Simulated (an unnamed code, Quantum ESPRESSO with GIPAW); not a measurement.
# How far relaxation moves the shieldings of ZnCl2

Aim: relax the atoms of ZnCl2 and see how far that moves its NMR shieldings.

Method: DFT, LDA, plane-wave PAW (pslibrary 1.0.0 recipes), relaxation, in Quantum ESPRESSO with GIPAW 8.0dev (patched build).

The database entry behind the starting cell has ideal inner coordinates that were not refined, so it need not match the best structure at ambient conditions.

## 1. The structure

The structure is trigonal, space group R-3m (No. 166). The conventional cell has a = 3.774 Å, b = 3.774 Å, c = 17.765 Å, α = 90.00°, β = 90.00°, γ = 120.00°. Nearest to Zn lie 6 Cl at 2.63 Å. Nearest to Cl lie 3 Zn at 2.63 Å. Farther neighbours and most contacts between anions are not listed.

## 2. A first single point

This run solves the electrons self-consistently at fixed geometry.

Input file input.yaml:

```yaml
crystal:
  lattice:
    - [1.887, 1.089459958, 5.9216666667]
    - [-1.887, 1.089459958, 5.9216666667]
    - [0.0, -2.1789199159, 5.9216666667]
  atoms:
    - { symbol: Zn, position: [0.0, 0.0, 0.0] }
    - { symbol: Cl, position: [0.75, 0.75, 0.75] }
    - { symbol: Cl, position: [0.25, 0.25, 0.25] }
kpoints:
  mp_grid: { grid: [6, 6, 6] }
scf:
  occupations: { method: fermi_dirac, width: 0.02 }
hamiltonian:
  xc: lda
output:
  forces: true
  stress: true
  efg: { quadrupole_moments_barn: { Zn: 0.122, Cl: -0.08112 } }
```

Started as:

```bash
$ dft run input.yaml --threads 2 --pin off --max-ram 4096MiB --backend cpu --events-out ev --progress --plain --runs-dir out
```

Numbers of over 12 decimals in the logs are rounded to 6 here.

The log of the run:

```text
basis.fft_grid_basis auto: the FFT boxes are laid along the combinations [[1, 0, -1], [0, 1, -1], [0, 0, 1]] of the cell's own vectors, 3.774, 3.774 and 6.310 Å long. The dense box has 27×27×45 points. Along the cell's own vectors, as sized, it would have 45×45×45, 2.78 times as many. Of the 12 symmetry operations that the crystal satisfies within crystal.symmetry.tolerance (time reversal apart; of a slab, those that [...]
Engine: dft, aarch64-unknown-linux-gnu
Pseudopotentials: kind: paw
Pseudopotential: Zn, paw, valence charge 12, recommended cutoff 420 eV (normal), Zn.paw
Pseudopotential: Cl, paw, valence charge 7, recommended cutoff 420 eV (normal), Cl.paw
Functional definition: SPW92
  exchange = slater_x
  correlation = pw_c
Crystal: 3 atoms, lattice volume = 73.043 Å³
Basis set: ecut = 420 eV, 1447 PW (Γ), FFT grids on a1−a3, a2−a3, a3
Bands: 17, of which v1, the nominal top of the filled ones, is band 13 counted from 1 (12 counted from 0)
Symmetry: 12 space group operations
Space group: R-3m (ITA 166), of the structure as read, at distance tolerance 4.2e-5 Å
k-points: 32 of 216
Non-local potential: Zn, projectors of the file, l = 0: 2, l = 1: 2, l = 2: 3, l = 3: 1
Non-local potential: Cl, projectors of the file, l = 0: 2, l = 1: 2, l = 2: 2
PAW form: soft (Blöchl's): semilocal exchange-correlation on the pseudo side does not see the compensation charge
PAW frozen core: Zn, regenerated for the run's functional, and the local potential with it (the file was generated under x = pbe(κ = 0.804, μ = 0.219515), c = pbe(β = 0.066725))
PAW frozen core: Cl, regenerated for the run's functional, and the local potential with it (the file was generated under x = pbe(κ = 0.804, μ = 0.219515), c = pbe(β = 0.066725))
PAW one-centre angular grid: Zn, 590 points (default); XC on 64 Gauss nodes
PAW one-centre angular grid: Cl, 110 points (default); XC on 64 Gauss nodes
Initial density: superposition of atomic densities (neutral atoms: chi_scale 0, normalization atom), corrected by the library's trained network
Initial wavefunctions: pseudopotential atomic-orbital guess
Functional: x = slater, c = lda
SCF iter   1: F=—  HF=-5337.019092 eV  |F-HF|=—  |Δ(HF+E_count)|=         —  Δρ=7.97e-3  dr2=5.30e-2  ethr=1.77e-3  ⟨swp⟩=6.4  Hψ=2991  notcnv=0
preconditioner: auto → none  [insulator: Δε(μ)=2.733 eV  Ē_g=11.550 eV  σ=0.020 eV  W_gap=1.00  n_scr=16 (ndim 8)  ℏωp=22.2 eV  f_vac=0.073  D(μ)=0.00/eV (n_scr^D=0)  ε∞_Penn≈4.7]
SCF iter   2: F=—  HF=-5337.003466 eV  |F-HF|=—  |Δ(HF+E_count)|=   1.56e-2  Δρ=3.16e-3  dr2=8.02e-3  ethr=2.04e-4  ⟨swp⟩=2.7  Hψ=1258  notcnv=0
SCF iter   3: F=—  HF=-5337.001548 eV  |F-HF|=—  |Δ(HF+E_count)|=   1.92e-3  Δρ=1.49e-3  dr2=1.41e-3  ethr=3.08e-5  ⟨swp⟩=2.1  Hψ=860  notcnv=0
SCF iter   4: F=—  HF=-5337.001249 eV  |F-HF|=—  |Δ(HF+E_count)|=   2.99e-4  Δρ=9.07e-4  dr2=3.38e-4  ethr=5.43e-6  ⟨swp⟩=2.0  Hψ=920  notcnv=0
SCF iter   5: F=—  HF=-5337.001140 eV  |F-HF|=—  |Δ(HF+E_count)|=   1.09e-4  Δρ=1.27e-4  dr2=1.10e-5  ethr=1.30e-6  ⟨swp⟩=2.0  Hψ=704  notcnv=0
SCF iter   6: F=—  HF=-5337.001133 eV  |F-HF|=—  |Δ(HF+E_count)|=   6.72e-6  Δρ=2.10e-5  dr2=2.74e-7  ethr=4.23e-8  ⟨swp⟩=2.0  Hψ=726  notcnv=0
SCF iter   7: F=-5337.001133 eV  HF=-5337.001133 eV  |F-HF|=5.01e-9  |Δ(HF+E_count)|=   2.84e-8  Δρ=4.63e-6  dr2=1.11e-8  ethr=3.85e-10  ⟨swp⟩=4.0  Hψ=1920  notcnv=0
SCF 1 converged in 7 iterations: F = -5337.001133 eV  dr2 = 1.11e-8
[...]
SCF converged after 7 iterations
Free energy (F): -5337.001133 eV
Harris-Foulkes:  -5337.001133 eV  (|F-HF|=5.01e-9)
Internal energy: -5337.001133 eV  (E = F + TS)
E sigma→0 (E₀):  -5337.001133 eV
Fermi energy:    2.944885 eV
--- Per-component energies (eV) ---
  E_band       = -79.288358
  E_kinetic    = 446.870818
  E_local      = -2710.990026  (includes V_loc(G=0)·N_el)
  E_nonlocal   = 682.263436
  E_hartree    = 1098.324988
  E_xc         = -342.221364
  E_vxc        = -289.994300  (∫ρ·V_xc dr)
  E_paw        = -3012.133488  (= ΣΔE_a)
  E_vpaw       = -404.088822  (= ΣTr[D̂ρ^β])
  E_aug_tail   = -0.000164  (compensation charges beyond the density's cutoff)
  E_ewald      = -1501.053458
  E_core_change = 1.938125  (= ΣΔE_core)
  E_smearing   = -0.000000  (= −TS)
  E_closure    = -0.000000  (closes the sum)
  Σ components = -5337.001133   (vs F -5337.001133, Δ=0.00e0)
--- Forces (eV/Å), atoms counted from 1 ---
  atom   1  Zn    -0.00000000    -0.00000000    -0.00000000
  atom   2  Cl    -0.00000000    -0.00000000    -1.38039321
  atom   3  Cl     0.00000000     0.00000000     1.38039321
  max |Σ_I F_I| component: 1.33e-30 eV/Å
--- Stress (GPa, compression-positive) ---
      -10.340257       0.000000       0.000000
        0.000000     -10.340257       0.000000
       -0.000000       0.000000      -9.543145
  P = ⅓ Tr σ = -10.0746 GPa (-100.746 kbar)
--- PAW observables at the nuclei: V_zz in 10²¹ V/m², potentials from the cell's mean, atoms counted from 1 ---
  atom   1  Zn V_zz =    +0.357228   η = 0.0000   by run symmetry: allowed   C_q = +1.0538 MHz
            electrostatic potential = -3937.885097 V   contact ρ = none
  atom   2  Cl V_zz =    -2.408116   η = 0.0000   by run symmetry: allowed   C_q = +4.7235 MHz
            electrostatic potential = -1773.065670 V   contact ρ = none
  atom   3  Cl V_zz =    -2.408116   η = 0.0000   by run symmetry: allowed   C_q = +4.7235 MHz
            electrostatic potential = -1773.065670 V   contact ρ = none
```

Wall time 2.8 s (2 threads of Arm Neoverse N1, shared host); peak memory 0.36 GiB; 4.9 s of CPU time.

| Item | Value |
| --- | --- |
| free energy | -5337.0011 eV |
| Fermi energy | 2.945 eV |
| gap by band count | 2.845 eV |
| electrons | 26 |
| symmetry operations | 12 |
| pressure | -10.07 GPa |

Forces of up to 1.38 eV/Å remain, so this geometry is not at rest at this level. At -10.1 GPa the cell is away from the equilibrium volume of this level: left free, it would shrink.

(Continued in part 2 of 2.)

[Banner, clock, file and message-heading lines were taken out of the pw.x and gipaw.x logs.]

[Logs are printed without paths, hosts, clocks, repeated set-up lines and the standing remarks that a program may print on its own settings, such as how far it seeks lower states.]

[Hosts, paths, dates, database ids (printed as entryN), source tags and the programs' standing remarks are cut or masked in the printed files.]
